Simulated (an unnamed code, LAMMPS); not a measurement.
## Site preference of a vacancy of Si in glassy Ca3Al2Si3O12 (120 atoms)

At which site of glassy Ca3Al2Si3O12 (120 atoms) does a vacancy of Si cost least, and what about the site decides it?

Main program and level: unnamed code; Kohn-Sham DFT, PBE, PAW (set soft_2), plane waves.

### Step 1. The starting structure

The cell holds 120 atoms: 12 Al, 18 Ca, 72 O and 18 Si. Cell: a = 11.667 Å, b = 11.667 Å, c = 11.667 Å, α = 90.0°, β = 90.0°, γ = 90.0°. 120 atoms (12 Al, 18 Ca, 72 O, 18 Si) placed at random at 2.84 g/cm³, melted at 4500 K for 20 ps at fixed volume with the Morse and Coulomb pair potential with partial charges (Pedone, Malavasi, Menziani, Cormack and Segre, J. Phys. Chem. B 110, 11780 (2006)). Quenched from 4500 K to 300 K at 10 K/ps and fixed volume, held 20 ps at zero pressure.

Limits known from the start: The quench rate of 10 K/ps is orders of magnitude faster than experiment, which tends to freeze in extra defects. The starting topology of bonds comes from the classical model, and needn't be the one that DFT or experiment would give. Sampling is at Γ alone, for a cell whose shortest periodic width is 12 Å.

### Step 2. Single point at the start

The forces at the start show how far the geometry lies from a minimum of this functional.

File input.yaml:

```yaml
crystal:
  lattice:
    - [11.66705, 0.0, 0.0]
    - [0.0, 11.66705, 0.0]
    - [0.0, 0.0, 11.66705]
  atoms:
    - { symbol: Al, position: [0.1587, 0.84499, 0.67821] }
    - { symbol: Al, position: [0.41317, 0.87024, 0.32129] }
    - { symbol: Al, position: [0.01768, 0.9463, 0.88815] }
    - { symbol: Al, position: [0.609, 0.30006, 0.50296] }
    - { symbol: Al, position: [0.78102, 0.18942, 0.91187] }
    - { symbol: Al, position: [0.17157, 0.37637, 0.09486] }
    - { symbol: Al, position: [0.81923, 0.55368, 0.71414] }
    - { symbol: Al, position: [0.25074, 0.65532, 0.22483] }
    - { symbol: Al, position: [0.64338, 0.39849, 0.03091] }
    - { symbol: Al, position: [0.51158, 0.48332, 0.41166] }
    - { symbol: Al, position: [0.61205, 0.68845, 0.72207] }
    - { symbol: Al, position: [0.9646, 0.29413, 0.25468] }
    - { symbol: Ca, position: [0.27867, 0.65801, 0.49569] }
    - { symbol: Ca, position: [0.57596, 0.9823, 0.92452] }
    - { symbol: Ca, position: [0.31394, 0.9894, 0.81873] }
    - { symbol: Ca, position: [0.46975, 0.71634, 0.0429] }
    - { symbol: Ca, position: [0.02796, 0.43064, 0.61342] }
    - { symbol: Ca, position: [0.80718, 0.98284, 0.69285] }
    - { symbol: Ca, position: [0.31927, 0.2985, 0.62489] }
    - { symbol: Ca, position: [0.32442, 0.22886, 0.90081] }
    - { symbol: Ca, position: [0.83859, 0.98461, 0.1228] }
    - { symbol: Ca, position: [0.93005, 0.91926, 0.38445] }
    - { symbol: Ca, position: [0.97024, 0.4247, 0.9035] }
    - { symbol: Ca, position: [0.07124, 0.68713, 0.9299] }
    - { symbol: Ca, position: [0.01244, 0.59813, 0.24273] }
    - { symbol: Ca, position: [0.68742, 0.00833, 0.4049] }
    - { symbol: Ca, position: [0.53703, 0.41519, 0.79045] }
    - { symbol: Ca, position: [0.15693, 0.1247, 0.31114] }
    - { symbol: Ca, position: [0.83092, 0.51562, 0.4051] }
    - { symbol: Ca, position: [0.39264, 0.23436, 0.33542] }
    - { symbol: O, position: [0.31882, 0.37286, 0.12152] }
    - { symbol: O, position: [0.66731, 0.76756, 0.83692] }
    - { symbol: O, position: [0.32606, 0.74285, 0.32136] }
    - { symbol: O, position: [0.47196, 0.64922, 0.75331] }
    - { symbol: O, position: [0.2856, 0.14578, 0.49286] }
    - { symbol: O, position: [0.45533, 0.3728, 0.49631] }
    - { symbol: O, position: [0.39761, 0.02459, 0.63867] }
    - { symbol: O, position: [0.86029, 0.65896, 0.8167] }
    - { symbol: O, position: [0.81539, 0.63093, 0.2121] }
    - { symbol: O, position: [0.60832, 0.03568, 0.73232] }
    - { symbol: O, position: [0.0756, 0.93498, 0.23731] }
    - { symbol: O, position: [0.19058, 0.95393, 0.58544] }
    - { symbol: O, position: [0.77833, 0.85327, 0.26246] }
    - { symbol: O, position: [0.41244, 0.81634, 0.87849] }
    - { symbol: O, position: [0.2747, 0.63481, 0.857] }
    - { symbol: O, position: [0.03734, 0.05664, 0.97685] }
    - { symbol: O, position: [0.19859, 0.327, 0.33389] }
    - { symbol: O, position: [0.23949, 0.92206, 0.09128] }
    - { symbol: O, position: [0.01901, 0.44792, 0.40267] }
    - { symbol: O, position: [0.74562, 0.50321, 0.04075] }
    - { symbol: O, position: [0.55769, 0.13905, 0.54141] }
    - { symbol: O, position: [0.97354, 0.70697, 0.4107] }
    - { symbol: O, position: [0.64138, 0.29848, 0.14128] }
    - { symbol: O, position: [0.67163, 0.31126, 0.90994] }
    - { symbol: O, position: [0.74314, 0.11704, 0.23786] }
    - { symbol: O, position: [0.84376, 0.41425, 0.73869] }
    - { symbol: O, position: [0.0475, 0.38633, 0.1701] }
    - { symbol: O, position: [0.95034, 0.57595, 0.03875] }
    - { symbol: O, position: [0.66093, 0.31848, 0.63845] }
    - { symbol: O, position: [0.1268, 0.87561, 0.82009] }
    - { symbol: O, position: [0.299, 0.78555, 0.69012] }
    - { symbol: O, position: [0.2048, 0.46308, 0.51507] }
    - { symbol: O, position: [0.02522, 0.8523, 0.0354] }
    - { symbol: O, position: [0.79622, 0.73429, 0.01235] }
    - { symbol: O, position: [0.14543, 0.72632, 0.15816] }
    - { symbol: O, position: [0.99982, 0.05752, 0.75899] }
    - { symbol: O, position: [0.1927, 0.5551, 0.31877] }
    - { symbol: O, position: [0.30116, 0.41422, 0.80807] }
    - { symbol: O, position: [0.4574, 0.46225, 0.26948] }
    - { symbol: O, position: [0.65352, 0.4559, 0.43671] }
    - { symbol: O, position: [0.90582, 0.23814, 0.98149] }
    - { symbol: O, position: [0.4618, 0.20905, 0.7439] }
    - { symbol: O, position: [0.73564, 0.06359, 0.96459] }
    - { symbol: O, position: [0.80722, 0.195, 0.75857] }
    - { symbol: O, position: [0.61622, 0.75842, 0.59662] }
    - { symbol: O, position: [0.88927, 0.83035, 0.57449] }
    - { symbol: O, position: [0.89517, 0.61099, 0.59706] }
    - { symbol: O, position: [0.20937, 0.14994, 0.76225] }
    [... 36 atom lines left out ...]
    - { symbol: Si, position: [0.95657, 0.72262, 0.5445] }
    - { symbol: Si, position: [0.07644, 0.16477, 0.72386] }
    - { symbol: Si, position: [0.35097, 0.01048, 0.11448] }
    - { symbol: Si, position: [0.5818, 0.72743, 0.46621] }
    - { symbol: Si, position: [0.41412, 0.46737, 0.13731] }
    - { symbol: Si, position: [0.71608, 0.73594, 0.25634] }
kpoints:
  mp_grid: { grid: [1, 1, 1] }
hamiltonian:
  xc: pbe
scf:
  occupations: { method: gaussian, width: 0.025 }
output:
  forces: true
```

Launch:

```console
$ dft run input.yaml --threads 4 --pin off --max-ram 8192MiB --backend cpu --events-out ev --progress --plain --runs-dir out
```

Numbers of over 12 decimals in the logs are rounded to 6 here.

What it wrote:

```text
[...]
Pseudopotentials: kind: paw
Pseudopotential: Al, paw, valence charge 3, recommended cutoff 420 eV (normal), Al.paw
Pseudopotential: Ca, paw, valence charge 10, recommended cutoff 420 eV (normal), Ca.paw
Pseudopotential: O, paw, valence charge 6, recommended cutoff 420 eV (normal), O.paw
Pseudopotential: Si, paw, valence charge 4, recommended cutoff 420 eV (normal), Si.paw
[...]
Crystal: 120 atoms, lattice volume = 1588.119 Å³
Basis set: ecut = 420 eV, 31103 PW (Γ), exchange–correlation on 160×160×160 points (8 copies of the dense FFT grid, shifted against one another)
Bands: 480, of which v1, the nominal top of the filled ones, is band 360 counted from 1 (359 counted from 0)
Symmetry: 1 space group operations
Space group: P1 (ITA 1), of the structure as read, at distance tolerance 1.2e-4 Å
k-points: 1
[...]
Initial density: superposition of atomic densities (neutral atoms: chi_scale 0, normalization atom), corrected by the library's trained network
Initial wavefunctions: pseudopotential atomic-orbital guess
[...]
SCF iter   1: F=—  HF=-91612.468775 eV  |F-HF|=—  |Δ(HF+E_count)|=         —  Δρ=2.09e-3  dr2=9.20e-2  ethr=1.77e-3  ⟨swp⟩=7.0  Hψ=2236  notcnv=0  defer=90
preconditioner: auto → Resta (q_TF=auto, 2.391 Å⁻¹)  ε∞=3.5  [insulator: Δε(μ)=3.168 eV  Ē_g=15.371 eV  σ=0.025 eV  W_gap=1.00  n_scr=364 (ndim 8)  ℏωp=24.4 eV  f_vac=0.076  D(μ)=0.00/eV (n_scr^D=0)  ε∞_Penn≈3.5]
SCF iter   2: F=—  HF=-91612.464187 eV  |F-HF|=—  |Δ(HF+E_count)|=   4.59e-3  Δρ=1.15e-3  dr2=2.28e-2  ethr=1.28e-5  ⟨swp⟩=2.0  Hψ=891  notcnv=0  defer=115
SCF iter   3: F=—  HF=-91612.466803 eV  |F-HF|=—  |Δ(HF+E_count)|=   2.62e-3  Δρ=4.89e-4  dr2=6.60e-3  ethr=3.16e-6  ⟨swp⟩=2.0  Hψ=592  notcnv=0  defer=52
automatic band count: iteration 3 solves 417 bands in place of 480: the levels show a gap, and the empty bands left out lie too high to hold charge; the band table lists the bands solved (type scf.n_extra_bands for more)
SCF iter   4: F=—  HF=-91612.467447 eV  |F-HF|=—  |Δ(HF+E_count)|=   6.44e-4  Δρ=1.52e-4  dr2=4.91e-4  ethr=9.17e-7  ⟨swp⟩=2.0  Hψ=586  notcnv=0  defer=52
SCF iter   5: F=—  HF=-91612.467490 eV  |F-HF|=—  |Δ(HF+E_count)|=   4.32e-5  Δρ=9.24e-5  dr2=1.31e-4  ethr=6.82e-8  ⟨swp⟩=2.0  Hψ=596  notcnv=0  defer=52
SCF iter   6: F=—  HF=-91612.467531 eV  |F-HF|=—  |Δ(HF+E_count)|=   4.04e-5  Δρ=4.26e-5  dr2=2.54e-5  ethr=1.83e-8  ⟨swp⟩=3.0  Hψ=630  notcnv=0  defer=52
SCF iter   7: F=—  HF=-91612.467573 eV  |F-HF|=—  |Δ(HF+E_count)|=   4.22e-5  Δρ=1.22e-5  dr2=2.33e-6  ethr=3.52e-9  ⟨swp⟩=2.0  Hψ=776  notcnv=0  defer=52
SCF iter   8: F=—  HF=-91612.467575 eV  |F-HF|=—  |Δ(HF+E_count)|=   1.89e-6  Δρ=9.06e-6  dr2=1.12e-6  ethr=3.24e-10  ⟨swp⟩=2.0  Hψ=651  notcnv=0  defer=52
SCF iter   9: F=-91612.467575 eV  HF=-91612.467575 eV  |F-HF|=3.89e-8  |Δ(HF+E_count)|=   3.53e-8  Δρ=1.89e-6  dr2=5.92e-8  ethr=1.39e-11  ⟨swp⟩=3.0  Hψ=1433  notcnv=0
SCF 1 converged in 9 iterations: F = -91612.467575 eV  dr2 = 5.92e-8
[...]
SCF converged after 9 iterations
Free energy (F): -91612.467575 eV
Harris-Foulkes:  -91612.467575 eV  (|F-HF|=3.89e-8)
Internal energy: -91612.467575 eV  (E = F + TS)
E sigma→0 (E₀):  -91612.467575 eV
Fermi energy:    7.079389 eV
--- Per-component energies (eV) ---
[...]
Σ components = -91612.467575   (vs F -91612.467575, Δ=0.00e0)
--- Forces (eV/Å), atoms counted from 1 ---
  atom   1  Al    -0.80317682    -1.14583766    -0.78805248
  atom   2  Al    -0.52570069    -1.97511917     0.70178605
  atom   3  Al    -1.31123278     0.52383570    -0.90154704
  atom   4  Al    -1.64613113     0.66310817    -2.16599253
[...]
atom 120  Si    -1.96398792    -3.08266651    -1.72754187
  max |Σ_I F_I| component: 1.94e-4 eV/Å
```

Run time: 17 s. Hardware: 4 threads of Arm Neoverse V2, shared host; peak memory 2.2 GiB.

The r.m.s. force at the start is 1.5 eV/Å.

### Step 3. Relaxation

The atoms are relaxed in the fixed cell, aiming at the force tolerance of the input.

File input.yaml:

```yaml
crystal:
  lattice:
    - [11.66705, 0.0, 0.0]
    - [0.0, 11.66705, 0.0]
    - [0.0, 0.0, 11.66705]
  atoms:
    [... the 120 atom lines of step 2 ...]
kpoints:
  mp_grid: { grid: [1, 1, 1] }
hamiltonian:
  xc: pbe
scf:
  occupations: { method: gaussian, width: 0.025 }
output:
  forces: true
relax:
  f_tol: 0.05
  max_steps: 120
```

What it wrote:

```text
[...]
Crystal: 120 atoms, lattice volume = 1588.119 Å³
Basis set: ecut = 420 eV, 31103 PW (Γ), exchange–correlation on 160×160×160 points (8 copies of the dense FFT grid, shifted against one another)
Bands: 480, of which v1, the nominal top of the filled ones, is band 360 counted from 1 (359 counted from 0)
Symmetry: 1 space group operations
[...]
k-points: 1
[...]
SCF iter   1: F=—  HF=-91612.468776 eV  |F-HF|=—  |Δ(HF+E_count)|=         —  Δρ=2.09e-3  dr2=9.20e-2  ethr=1.77e-3  ⟨swp⟩=7.0  Hψ=2236  notcnv=0  defer=90
[...]
SCF iter   6: F=-91612.467562 eV  HF=-91612.467571 eV  |F-HF|=9.28e-6  |Δ(HF+E_count)|=   1.63e-5  Δρ=4.18e-5  dr2=2.48e-5  ethr=8.68e-9  ⟨swp⟩=2.0  Hψ=1455  notcnv=0
SCF 1 converged in 6 iterations: F = -91612.467562 eV  dr2 = 2.48e-5
[...]
relax step   1: F+E_penalty+E_count = -91612.46756203 eV  Δ(F+E_penalty+E_count) = +0.000e0 eV  max|allowed force component| = 7.820e0 eV/Å  Δτ_max = 0.0000 Å  (6 SCF iters, dr2 threshold 6.25e-5 eV, accepted)
[...]
relax step   2: F+E_penalty+E_count = -91619.40140836 eV  Δ(F+E_penalty+E_count) = -6.934e0 eV  max|allowed force component| = 4.090e0 eV/Å  Δτ_max = 0.1971 Å  (7 SCF iters, dr2 threshold 1.00e-4 eV, accepted)
[...]
relax step   3: F+E_penalty+E_count = -91623.67874832 eV  Δ(F+E_penalty+E_count) = -4.277e0 eV  max|allowed force component| = 1.677e0 eV/Å  Δτ_max = 0.2000 Å  (7 SCF iters, dr2 threshold 1.00e-4 eV, accepted)
relax step   4: F+E_penalty+E_count = -91624.45041902 eV  Δ(F+E_penalty+E_count) = -7.717e-1 eV  max|allowed force component| = 7.436e-1 eV/Å  Δτ_max = 0.2000 Å  (7 SCF iters, dr2 threshold 1.00e-4 eV, accepted)
relax step   5: F+E_penalty+E_count = -91624.49282419 eV  Δ(F+E_penalty+E_count) = -4.241e-2 eV  max|allowed force component| = 6.020e-1 eV/Å  Δτ_max = 0.2000 Å  (7 SCF iters, dr2 threshold 9.30e-5 eV, accepted)
relax step   6: F+E_penalty+E_count = -91624.69815771 eV  Δ(F+E_penalty+E_count) = -2.053e-1 eV  max|allowed force component| = 3.005e-1 eV/Å  Δτ_max = 0.2000 Å  (7 SCF iters, dr2 threshold 7.13e-5 eV, accepted)
relax step   7: F+E_penalty+E_count = -91624.71889886 eV  Δ(F+E_penalty+E_count) = -2.074e-2 eV  max|allowed force component| = 1.588e-1 eV/Å  Δτ_max = 0.2000 Å  (7 SCF iters, dr2 threshold 2.25e-5 eV, accepted)
relax step   8: F+E_penalty+E_count = -91624.76182470 eV  Δ(F+E_penalty+E_count) = -4.293e-2 eV  max|allowed force component| = 1.708e-1 eV/Å  Δτ_max = 0.2000 Å  (7 SCF iters, dr2 threshold 6.29e-6 eV, accepted)
relax step   9: F+E_penalty+E_count = -91624.78501198 eV  Δ(F+E_penalty+E_count) = -2.319e-2 eV  max|allowed force component| = 1.167e-1 eV/Å  Δτ_max = 0.1740 Å  (7 SCF iters, dr2 threshold 8.15e-6 eV, accepted)
relax step  10: F+E_penalty+E_count = -91624.80290168 eV  Δ(F+E_penalty+E_count) = -1.789e-2 eV  max|allowed force component| = 1.061e-1 eV/Å  Δτ_max = 0.0858 Å  (7 SCF iters, dr2 threshold 6.36e-6 eV, accepted)
relax step  11: F+E_penalty+E_count = -91624.80585078 eV  Δ(F+E_penalty+E_count) = -2.949e-3 eV  max|allowed force component| = 8.838e-2 eV/Å  Δτ_max = 0.1204 Å  (7 SCF iters, dr2 threshold 5.26e-6 eV, accepted)
relax step  12: F+E_penalty+E_count = -91624.65489256 eV  Δ(F+E_penalty+E_count) = +1.510e-1 eV  max|allowed force component| = 7.529e-1 eV/Å  Δτ_max = 0.2000 Å  (7 SCF iters, dr2 threshold 5.42e-6 eV, rejected (line search))
[...]
relax step  13: F+E_penalty+E_count = -91624.81281569 eV  Δ(F+E_penalty+E_count) = -6.965e-3 eV  max|allowed force component| = 2.058e-2 eV/Å  Δτ_max = 0.0601 Å  (9 SCF iters, accepted)
SCF converged after 9 iterations
Free energy (F): -91624.812816 eV
[...]
Internal energy: -91624.812816 eV  (E = F + TS)
E sigma→0 (E₀):  -91624.812816 eV
Fermi energy:    6.861028 eV
[...]
--- Forces (eV/Å), atoms counted from 1 ---
  atom   1  Al    -0.00205536     0.00359279    -0.01199583
  atom   2  Al    -0.00552097     0.01471883    -0.00978554
  atom   3  Al     0.01433585    -0.00145669    -0.00556576
  atom   4  Al     0.01052244    -0.00349274    -0.00884971
  atom   5  Al     0.00683381    -0.02024643     0.00027003
  atom   6  Al     0.00227490     0.00240371    -0.00260790
  atom   7  Al     0.00243243    -0.00160169    -0.00774014
  atom   8  Al     0.01135089    -0.00095744    -0.00420164
  atom   9  Al    -0.00639155     0.00455821    -0.00152002
  atom  10  Al    -0.00733398     0.00201436    -0.00115113
  atom  11  Al    -0.01391840     0.00845772    -0.00275853
  atom  12  Al     0.01569363    -0.00687361    -0.00641561
  atom  13  Ca    -0.00084552     0.00065873     0.00349586
  atom  14  Ca     0.00074245     0.00408320    -0.00074309
[...]
atom 119  Si    -0.00748223    -0.00964979    -0.01120473
  atom 120  Si    -0.00940427     0.01366541     0.00207191
  max |Σ_I F_I| component: 3.50e-4 eV/Å
--- Relaxed structure (13 steps of the walk, 12 accepted, 0 SCFs on fresh bases) ---
  F+E_penalty+E_count = -91624.81281569 eV   max|allowed force component| = 2.058e-2 eV/Å
  atoms:
    - { symbol: Al, position: [0.157898, 0.826538, 0.664017] }
    - { symbol: Al, position: [0.412675, 0.876266, 0.318152] }
    - { symbol: Al, position: [0.00935208, 0.945709, 0.892560] }
    - { symbol: Al, position: [0.602597, 0.298724, 0.501533] }
[...]
- { symbol: Si, position: [0.714764, 0.743231, 0.256197] }
```

Wall time 3.1 min (4 threads); peak memory 2.2 GiB; 12 min of CPU time.

The relaxation converged after 13 steps, 12.3 eV below its start, with a largest force component of 0.021 eV/Å.

(Part 1 of 3 ends here.)

[Logs are printed without paths, hosts, clocks, repeated set-up lines and the standing remarks that a program may print on its own settings, such as how far it seeks lower states.]

[Hosts, paths, dates, database ids (printed as entryN), source tags and the programs' standing remarks are cut or masked in the printed files.]
